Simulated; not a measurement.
**A convergence test on LaNbO4 (C2/c): k mesh of the hybrid**

How far can the k mesh of the hybrid be lowered for the gap of LaNbO4 (C2/c)?

Calculated with the unnamed code; DFT, HSE06, plane waves, PAW.

## 1. The starting structure

Symmetry: C2/c, No. 15, monoclinic system. The conventional cell has a = 7.342 Å, b = 11.519 Å, c = 5.201 Å, α = 90.00°, β = 130.91°, γ = 90.00°. La has 8 O at 2.45 to 2.55 Å nearest. Nearest to Nb lie 4 O at 1.85 to 1.91 Å. O has 1 Nb at 1.85 Å and 2 La at 2.45 to 2.52 Å nearest. Nearest to O lie 2 Nb at 1.91 to 2.50 Å and 2 La at 2.49 to 2.55 Å. Farther neighbours and most contacts between anions are not listed.

Geometry: measured cell, ions relaxed with LDA. The runs that relaxed it are not among those shown. Spin-orbit coupling is left out unless a step names it. The default PAW set here is soft_2. Its files were made with PBE.

## 2. k mesh of the hybrid: 2×2×2

Contents of input.yaml:

```yaml
crystal:
  lattice:
    - [3.6708003299, -5.7595, 0.0]
    - [3.6708003299, 5.7595, 0.0]
    - [-3.4059400324, 0.0, 3.931042379]
  atoms:
    - { symbol: La, position: [0.6299844719, 0.3700155281, 0.25] }
    - { symbol: La, position: [0.3700155281, 0.6299844719, 0.75] }
    - { symbol: Nb, position: [0.1021045416, 0.8978954584, 0.25] }
    - { symbol: Nb, position: [0.8978954584, 0.1021045416, 0.75] }
    - { symbol: O, position: [0.0552478889, 0.6492337013, 0.3415243402] }
    - { symbol: O, position: [0.3507662987, 0.9447521111, 0.1584756598] }
    - { symbol: O, position: [0.9447521111, 0.3507662987, 0.6584756598] }
    - { symbol: O, position: [0.6492337013, 0.0552478889, 0.8415243402] }
    - { symbol: O, position: [0.7953590848, 0.7316029856, 0.8130016407] }
    - { symbol: O, position: [0.2683970144, 0.2046409152, 0.6869983593] }
    - { symbol: O, position: [0.2046409152, 0.2683970144, 0.1869983593] }
    - { symbol: O, position: [0.7316029856, 0.7953590848, 0.3130016407] }
kpoints:
  mp_grid: { grid: [2, 2, 2] }
  band_path:
    path:
      - [0.0, 0.0, 0.0]
      - [0.0, 0.0, 0.5]
      - [-0.33158348, 0.33158348, 0.5]
      - [-0.66841652, -0.33158348, 0.5]
      - [-0.5, -0.5, 0.5]
      - [-0.5, 0.5, 0.0]
      - [-0.5, 0.0, 0.5]
      - [-0.5, 0.0, 0.0]
    npoints: 1
hamiltonian:
  xc: hse06
scf:
  occupations: { method: fixed }
  n_extra_bands: 8
output:
  eigenvalues: true
```

Command:

```console
$ dft run input.yaml --threads 24 --pin off --max-ram 82944MiB --backend cuda --events-out ev --progress --plain --runs-dir out --devices 1 --max-vram 78GiB
```

Numbers of over 12 decimals in the logs are rounded to 6 here.

The program printed:

```text
scf.n_extra_bands = 8 over 48 filled bands (N_el = 96.0): the run solves 56 bands
exact exchange: scf.exx.singularity resolves to wigner_seitz, which cuts the screened interaction at the faces of the exchange supercell's Wigner-Seitz cell, so that each pair interacts once, at the shortest of its separations (the periodic images that this leaves out come, for a point-like exchange hole, to about 0.002 eV on a filled level). The cut falls within the interaction's reach, and what an exchange supercel [...]
GPUs: using 1 of 1 available (devices: 1).
Engine: dft, aarch64-unknown-linux-gnu
Pseudopotentials: kind: paw
Pseudopotential: La, paw, valence charge 11, recommended cutoff 420 eV (normal), La.paw
Pseudopotential: Nb, paw, valence charge 13, recommended cutoff 420 eV (normal), Nb.paw
Pseudopotential: O, paw, valence charge 6, recommended cutoff 420 eV (normal), O.paw
Functional definition: HSE06
  parameter a = 0.25
  parameter omega = 0.11/bohr
  exchange = pbe_x - a*pbe_x_sr(omega) + a*exact_x_sr(omega)
  correlation = pbe_c
davidson cushion auto → on  (no smearing: the cushion is to keep the highest requested band from converging to the state above it; pin scf.eigensolver.cushion to override)
[...]
Crystal: 12 atoms, lattice volume = 166.220 Å³
Basis set: ecut = 420 eV, 3257 PW (Γ)
Bands: 56, of which v1, the nominal top of the filled ones, is band 48 counted from 1 (47 counted from 0)
Symmetry: 4 space group operations
Space group: C2/c (ITA 15), of the structure as read, at distance tolerance 5.5e-5 Å
k-points: 6 of 8
Non-local potential: La, projectors of the file, l = 0: 3, l = 1: 2, l = 2: 2, l = 3: 3
Non-local potential: Nb, projectors of the file, l = 0: 3, l = 1: 2, l = 2: 2, l = 3: 1
Non-local potential: O, projectors of the file, l = 0: 2, l = 1: 2, l = 2: 1
PAW form: soft (Blöchl's): semilocal exchange-correlation on the pseudo side does not see the compensation charge
PAW frozen core: La, regenerated for the run's functional, and the local potential with it (the file was generated under x = pbe(κ = 0.804, μ = 0.219515), c = pbe(β = 0.066725))
PAW frozen core: Nb, regenerated for the run's functional, and the local potential with it (the file was generated under x = pbe(κ = 0.804, μ = 0.219515), c = pbe(β = 0.066725))
PAW frozen core: O, regenerated for the run's functional, and the local potential with it (the file was generated under x = pbe(κ = 0.804, μ = 0.219515), c = pbe(β = 0.066725))
PAW one-centre angular grid: La, 590 points (default); XC on 64 Gauss nodes
PAW one-centre angular grid: Nb, 590 points (default); XC on 64 Gauss nodes
PAW one-centre angular grid: O, 110 points (default); XC on 96 Gauss nodes
Initial density: superposition of atomic densities (neutral atoms: chi_scale 0, normalization atom), corrected by the library's trained network
Initial wavefunctions: pseudopotential atomic-orbital guess
[...]
Functional: x = pbe(κ = 0.804, μ = 0.219515), c = pbe(β = 0.066725), warm-up for x = pbe(κ = 0.804, μ = 0.219515) + 0.25 (exact − pbe) at short range (hse, ω = 0.207870 Å⁻¹), c = pbe(β = 0.066725); HSE06 as pw.x's `hse` composes it (authors' and Libxc's form: `xc: wpbeh`)
SCF iter   1: F=—  HF=-26162.252541 eV  |F-HF|=—  |Δ(HF+E_count)|=         —  Δρ=2.33e-3  dr2=2.86e-3  ethr=1.77e-3  ⟨swp⟩=5.8  Hψ=1724  notcnv=0
preconditioner: auto → none  [insulator: Δε(μ)=3.750 eV  Ē_g=11.475 eV  n_scr=36 (ndim 8)  ℏωp=25.1 eV  f_vac=0.028]
SCF iter   2: F=—  HF=-26162.264366 eV  |F-HF|=—  |Δ(HF+E_count)|=   1.18e-2  Δρ=1.52e-3  dr2=2.47e-3  ethr=2.97e-6  ⟨swp⟩=9.5  Hψ=1681  notcnv=0  defer=11
SCF iter   3: F=-26162.264255 eV  HF=-26162.264950 eV  |F-HF|=6.94e-4  |Δ(HF+E_count)|=   5.83e-4  Δρ=9.92e-4  dr2=1.36e-3  ethr=2.58e-6  ⟨swp⟩=5.7  Hψ=1084  notcnv=0  defer=1
SCF 1 stopped early in 3 iterations: F = -26162.264255 eV  dr2 = 1.36e-3
[...]
Frozen-core exchange: fock
SCF iter   1: F=—  HF=-26174.258345 eV  |F-HF|=—  |Δ(HF+E_count)|=         —  Δρ=1.55e-2  dr2=6.96e-1  ethr=1.42e-5  ⟨swp⟩=11.0  Hψ=2001  notcnv=0
preconditioner: auto → none  [insulator: Δε(μ)=5.637 eV  Ē_g=14.332 eV  n_scr=36 (ndim 8)  ℏωp=25.1 eV  f_vac=0.029]
SCF iter   2: F=—  HF=-26174.147449 eV  |F-HF|=—  |Δ(HF+E_count)|=   1.11e-1  Δρ=1.47e-2  dr2=4.14e-1  ethr=1.42e-5  ⟨swp⟩=8.5  Hψ=1736  notcnv=0  defer=8
[...]
SCF iter   8: F=-26174.122011 eV  HF=-26174.122062 eV  |F-HF|=5.09e-5  |Δ(HF+E_count)|=   6.38e-5  Δρ=1.90e-4  dr2=6.36e-5  ethr=1.59e-7  ⟨swp⟩=5.0  Hψ=885  notcnv=0
SCF 2 stopped early in 8 iterations: F = -26174.122011 eV  dr2 = 6.36e-5
hybrid outer 1: dexx = +7.447e-2 eV, tail = 3.06e-4 eV
[...]
Exchange kernel: α = 0.2500, screened, ω = 0.2079 Å⁻¹, Wigner–Seitz truncation, v(0) = 952.5350 eV·Å³, q-mesh 2×2×2, nearest image of the exchange supercell L = 10.40 Å, pair-density grid 30×30×24, without the augmentation charges, whose exchange is taken in its separable form by FFT convolution over the k-point mesh (sized by the pseudopotential files, 40×40×27 at the most), smooth part of the exact exchange by density-matrix convolution in up to 1.53 GiB of GPU memory as planned if the GPU has room (build and FFT work areas not counted)
Frozen-core exchange: fock
SCF iter   1: F=—  HF=-26174.119268 eV  |F-HF|=—  |Δ(HF+E_count)|=         —  Δρ=7.62e-5  dr2=1.12e-5  ethr=1.59e-6  ⟨swp⟩=9.2  Hψ=951  notcnv=0
[...]
iter 2 solved again at ethr=8.54e-10 eV; its pass at ethr=1.01e-8 eV (dr2=8.20e-7 eV) is discarded
SCF iter   2: F=—  HF=-26174.119269 eV  |F-HF|=—  |Δ(HF+E_count)|=   9.64e-7  Δρ=3.69e-5  dr2=1.56e-6  ethr=8.54e-10  ⟨swp⟩=2.2  Hψ=2023  notcnv=0
SCF iter   3: F=—  HF=-26174.119277 eV  |F-HF|=—  |Δ(HF+E_count)|=   8.29e-6  Δρ=3.86e-5  dr2=2.74e-6  ethr=8.54e-10  ⟨swp⟩=8.7  Hψ=1399  notcnv=0  defer=13
SCF iter   4: F=-26174.119276 eV  HF=-26174.119276 eV  |F-HF|=7.48e-9  |Δ(HF+E_count)|=   7.41e-7  Δρ=4.64e-6  dr2=2.73e-8  ethr=8.54e-10  ⟨swp⟩=5.7  Hψ=1212  notcnv=0
SCF 3 converged in 4 iterations: F = -26174.119276 eV  dr2 = 2.73e-8
hybrid outer 2: dexx = +8.534e-6 eV, tail = 1.23e-7 eV, Δε = 3.61e-3 eV (about 8.96e-5 eV left of the loop's levels)
the search or the solves at the SCF's close seem to have found levels that the self-consistency loop had missed (the run counts 2). By its estimate they hold under 1e-12 electrons; where the run keeps them, the occupations were computed again with them
[...]
NSCF: frozen V_eff on 8 k-points
hybrid SCF converged: 2 outer / 12 inner (+3 warm-up), last move |dexx| = 8.53e-6 eV, tail = 1.23e-7 eV
Stability not checked: this state was not tested for a lower state beside it, because the functional holds exact exchange (a hybrid, or Hartree-Fock), whose exchange loop this test does not read (fock_operator; see scf.lower_state_search)
Free energy (F): -26174.119276 eV
Frozen-core exchange: fock
Harris-Foulkes:  -26174.119276 eV  (|F-HF|=7.48e-9)
Internal energy: -26174.119276 eV  (E = F + TS)
E sigma→0 (E₀):  -26174.119276 eV
Fermi energy:    7.976166 eV
--- Per-component energies (eV) ---
  E_band       = -533.495725
  E_kinetic    = 2583.718706
  E_local      = -5468.384775  (includes V_loc(G=0)·N_el)
  E_nonlocal   = 790.338732
  E_hartree    = 1921.764755
  E_xc         = -983.668777
  E_vxc        = -1178.552493  (∫ρ·V_xc dr)
  E_exx        = -272.460349  (= α·E_x^exact, valence–valence)
  E_paw        = -18221.057999  (= ΣΔE_a)
  E_vpaw       = -559.239905  (= ΣTr[D̂ρ^β])
  E_aug_tail   = 0.019351  (compensation charges beyond the density's cutoff)
  E_ewald      = -6523.000373
  E_core_change = -1.388547  (= ΣΔE_core)
  E_smearing   = -0.000000  (= −TS)
  E_closure    = 0.000000  (closes the sum)
  Σ components = -26174.119276   (vs F -26174.119276, Δ=0.00e0)
--- Band table (eV; the first three rows and the last of 6) ---
  k-point 0: bands = [... 44 lower, 7.3424, 7.4245, 7.6601, 7.9762, 13.6492, 13.6829, 13.9294, 14.2164, ... 4 higher]
  k-point 1: bands = [... 44 lower, 7.1714, 7.1714, 7.3580, 7.3580, 13.3783, 13.3783, 14.1321, 14.1321, ... 4 higher]
  k-point 2: bands = [... 44 lower, 7.3709, 7.4759, 7.6464, 7.6514, 13.7318, 13.8111, 13.9242, 14.0770, ... 4 higher]
  k-point 5: bands = [... 44 lower, 7.5018, 7.5018, 7.6332, 7.6332, 13.5234, 13.5234, 14.1981, 14.1981, ... 4 higher]
```

The job ended after 7.2 s (1 × NVIDIA GB200 (shared by 2 runs) with 24 threads of Arm Neoverse V2, shared host; peak memory 1.4 GiB; 28 s of CPU time).

Reading the cycles: dr2 is the Hartree energy of the density residual (eV), the measure of convergence; HF is the Harris–Foulkes estimate of the energy, which meets the free energy F at convergence.

Numbers from this step:

```
gap                     : 5.238 eV
valence top at          : Γ
conduction bottom at    : Y
least direct gap        : 5.400 eV
exact-exchange fraction : 0.25
```

The gap is indirect, with the least direct gap 0.16 eV higher.

## 3. k mesh of the hybrid: 2×2×4

Changes to input.yaml since step 2:

```diff
@@ -19,3 +19,3 @@
 kpoints:
-  mp_grid: { grid: [2, 2, 2] }
+  mp_grid: { grid: [2, 2, 4] }
   band_path:
```

The program printed:

```text
[...]
GPUs: using 1 of 1 available (devices: 1).
[...]
Crystal: 12 atoms, lattice volume = 166.220 Å³
Basis set: ecut = 420 eV, 3257 PW (Γ)
Bands: 56, of which v1, the nominal top of the filled ones, is band 48 counted from 1 (47 counted from 0)
Symmetry: 4 space group operations
[...]
k-points: 9 of 16
[...]
Fermi energy:    7.976741 eV
[...]
--- Band table (eV; the first three rows and the last of 9) ---
  k-point 0: bands = [... 44 lower, 7.3415, 7.4235, 7.6614, 7.9767, 13.6492, 13.6821, 13.9265, 14.2156, ... 4 higher]
  k-point 1: bands = [... 44 lower, 7.2665, 7.4167, 7.5189, 7.7269, 13.4157, 13.7925, 14.1973, 14.2146, ... 4 higher]
  k-point 2: bands = [... 44 lower, 7.1708, 7.1708, 7.3575, 7.3575, 13.3771, 13.3771, 14.1331, 14.1331, ... 4 higher]
  k-point 8: bands = [... 44 lower, 7.5013, 7.5013, 7.6328, 7.6328, 13.5222, 13.5222, 14.1991, 14.1991, ... 4 higher]
[key lines of the parts left out:]
Free energy (F): -26174.124294 eV
```

The job ended after 8.9 s (1 × NVIDIA GB200 (shared by 2 runs) with 24 threads; peak memory 1.5 GiB).

This step gave:

* gap: 5.235 eV
* valence top at: Γ
* conduction bottom at: Y
* least direct gap: 5.395 eV

The gap is 5.235 eV, −0.004 eV from the run before at this level.

## 4. k mesh of the hybrid: 4×4×6

Changes to input.yaml since step 3:

```diff
@@ -19,3 +19,3 @@
 kpoints:
-  mp_grid: { grid: [2, 2, 4] }
+  mp_grid: { grid: [4, 4, 6] }
   band_path:
```

The program printed:

```text
[...]
GPUs: using 1 of 1 available (devices: 1).
[...]
concurrent solve slots: 17 of 24 are kept, ahead of what memory takes: no pass of the eigensolver takes more rounds on 17
[...]
Crystal: 12 atoms, lattice volume = 166.220 Å³
Basis set: ecut = 420 eV, 3257 PW (Γ)
Bands: 56, of which v1, the nominal top of the filled ones, is band 48 counted from 1 (47 counted from 0)
Symmetry: 4 space group operations
[...]
Fermi energy:    7.976324 eV
[...]
--- Band table (eV; the first three rows and the last of 34) ---
  k-point 0: bands = [... 44 lower, 7.3416, 7.4232, 7.6616, 7.9763, 13.6487, 13.6816, 13.9264, 14.2156, ... 4 higher]
  k-point 1: bands = [... 44 lower, 7.3868, 7.4588, 7.7010, 7.7186, 13.5312, 13.7697, 14.1323, 14.2187, ... 4 higher]
  k-point 2: bands = [... 44 lower, 7.2095, 7.2202, 7.5351, 7.6094, 13.3266, 13.6952, 14.1599, 14.1877, ... 4 higher]
  k-point 33: bands = [... 44 lower, 7.5009, 7.5009, 7.6328, 7.6328, 13.5217, 13.5217, 14.1987, 14.1987, ... 4 higher]
[key lines of the parts left out:]
Free energy (F): -26174.125980 eV
```

It took 27 s on 1 × NVIDIA GB200 (shared by 2 runs) with 24 threads; peak memory 2.2 GiB.

Numbers from this step:

```yaml
gap: 5.235 eV
valence_top_at: Γ
conduction_bottom_at: Y
least_direct_gap: 5.394 eV
```

The gap is 5.235 eV, as in the run before at this level.

## 5. The series

Differences are against the last row; a negative gap means that bands overlap, and a run with a band path holds that path's time. Times are wall times on 1 × NVIDIA GB200 (shared by 2 runs) with 24 threads of Arm Neoverse V2, shared host, good to a factor of about two.

```tsv
k mesh of the hybrid	gap (eV)	direct gap (eV)	gap error (eV)	energy error (meV/atom)	irreducible k	time
2×2×2	5.238	5.400	+0.004	+0.6	6	7.2 s
2×2×4	5.235	5.395	+0.000	+0.1	9	8.9 s
4×4×6	5.235	5.394	+0.000	+0.0	34	27 s
```

## 6. Summary of results

```json
{"2×2×2": "5.238 eV", "2×2×4": "5.235 eV", "4×4×6": "5.235 eV"}
```

The gap holds to 0.02 eV from 2×2×2 on, the cheapest setting tried. At 2×2×2 the gap is off by +0.004 eV and the energy by +1 meV/atom. The gap is read over the mesh and added points near the edges, so meshes differ mainly through the density and, for a hybrid, the exchange operator.

[Paths, hosts, dates, memory and timing lines, banners, echoed tables and standing remarks are left out of the program output.]

[Logs are printed without paths, hosts, clocks, repeated set-up lines and the standing remarks that a program may print on its own settings, such as how far it seeks lower states.]

[Runs of the session that timed out or met a known fault of the program may be left out.]

[Cells called generated may have been cut or substituted from an entry of the Crystallography Open Database or the Materials Project.]

[Hosts, paths, dates, database ids (printed as entryN), source tags and the programs' standing remarks are cut or masked in the printed files.]
